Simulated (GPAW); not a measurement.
CdTe (P6_3mc), treated twice.

Symmetry: P6_3mc, No. 186, hexagonal system. The conventional cell has a = 4.633 Å, b = 4.633 Å, c = 7.602 Å, α = 90.00°, β = 90.00°, γ = 120.00°. Cd has 4 Te at 2.84 to 2.85 Å nearest. Nearest to Te lie 4 Cd at 2.84 to 2.85 Å. Farther neighbours and most contacts between anions are not listed.

```
Cd Te
1.0
     4.63327    0.00000    0.00000
    -2.31663    4.01253    0.00000
     0.00000    0.00000    7.60243
Cd Te
2 2
Direct
  0.33333 0.66667 0.00036
  0.66667 0.33333 0.50036
  0.33333 0.66667 0.37464
  0.66667 0.33333 0.87464
```

The cell and positions are those that the Materials Project relaxed with its own functionals (PBE, PBE+U or r2SCAN), kept fixed. This is not the form that CdTe usually takes at ambient conditions. Spin-orbit coupling is left out unless a run names it.

The first (GPAW, G0W0 on LDA, PAW, 3×3×2 mesh, 320 bands, screening to 100 eV, Godby-Needs plasmon pole) moved the gap on the mesh from 0.43 eV to 1.32 eV.

Q: What gap does the second give (GPAW, G0W0 on LDA, PAW, 3×3×2 mesh, 320 bands, screening to 100 eV, multipole)?

1.27 eV, that is −0.04 eV from the first. These two treatments agree here; that need not hold for other pole counts or grids.

These stock PAW sets were not made for GW; the filled d or f shell of Te lies in the frozen core, which bears on start and correction.

In the G0W0 run levels were corrected at 1 k point alone, so a gap called «on the mesh» is the least over those, and an edge elsewhere would be missed.

Measured cost of this study's runs, whether or not they are used above (GPAW, LDA, CdTe, 4 atoms, k-mesh 3×3×2, cutoff 450 eV), on shared hosts:

| run | bands | screening cutoff | frequencies | hardware | wall time |
| --- | --- | --- | --- | --- | --- |
| states at fixed density | 330 | – | – | 6 MPI ranks of Arm Neoverse V2 | 30 s |
| G0W0 | 320 | 100 eV | plasmon pole | 8 MPI ranks of Arm Neoverse V2 | 56 s |
| G0W0 | 320 | 100 eV | – | 8 MPI ranks of Arm Neoverse V2 | 93 s |

Each time is that of one step. Some steps read the files of earlier runs, which need not all be listed here.

[Paths, hosts, dates, memory and timing lines, banners, echoed tables and standing remarks are left out of the program output.]

[Logs are printed without paths, hosts, clocks, repeated set-up lines and the standing remarks that a program may print on its own settings, such as how far it seeks lower states.]

[Runs of the session that timed out or met a known fault of the program may be left out.]

[Hosts, paths, dates, database ids (printed as entryN), source tags and the programs' standing remarks are cut or masked in the printed files.]
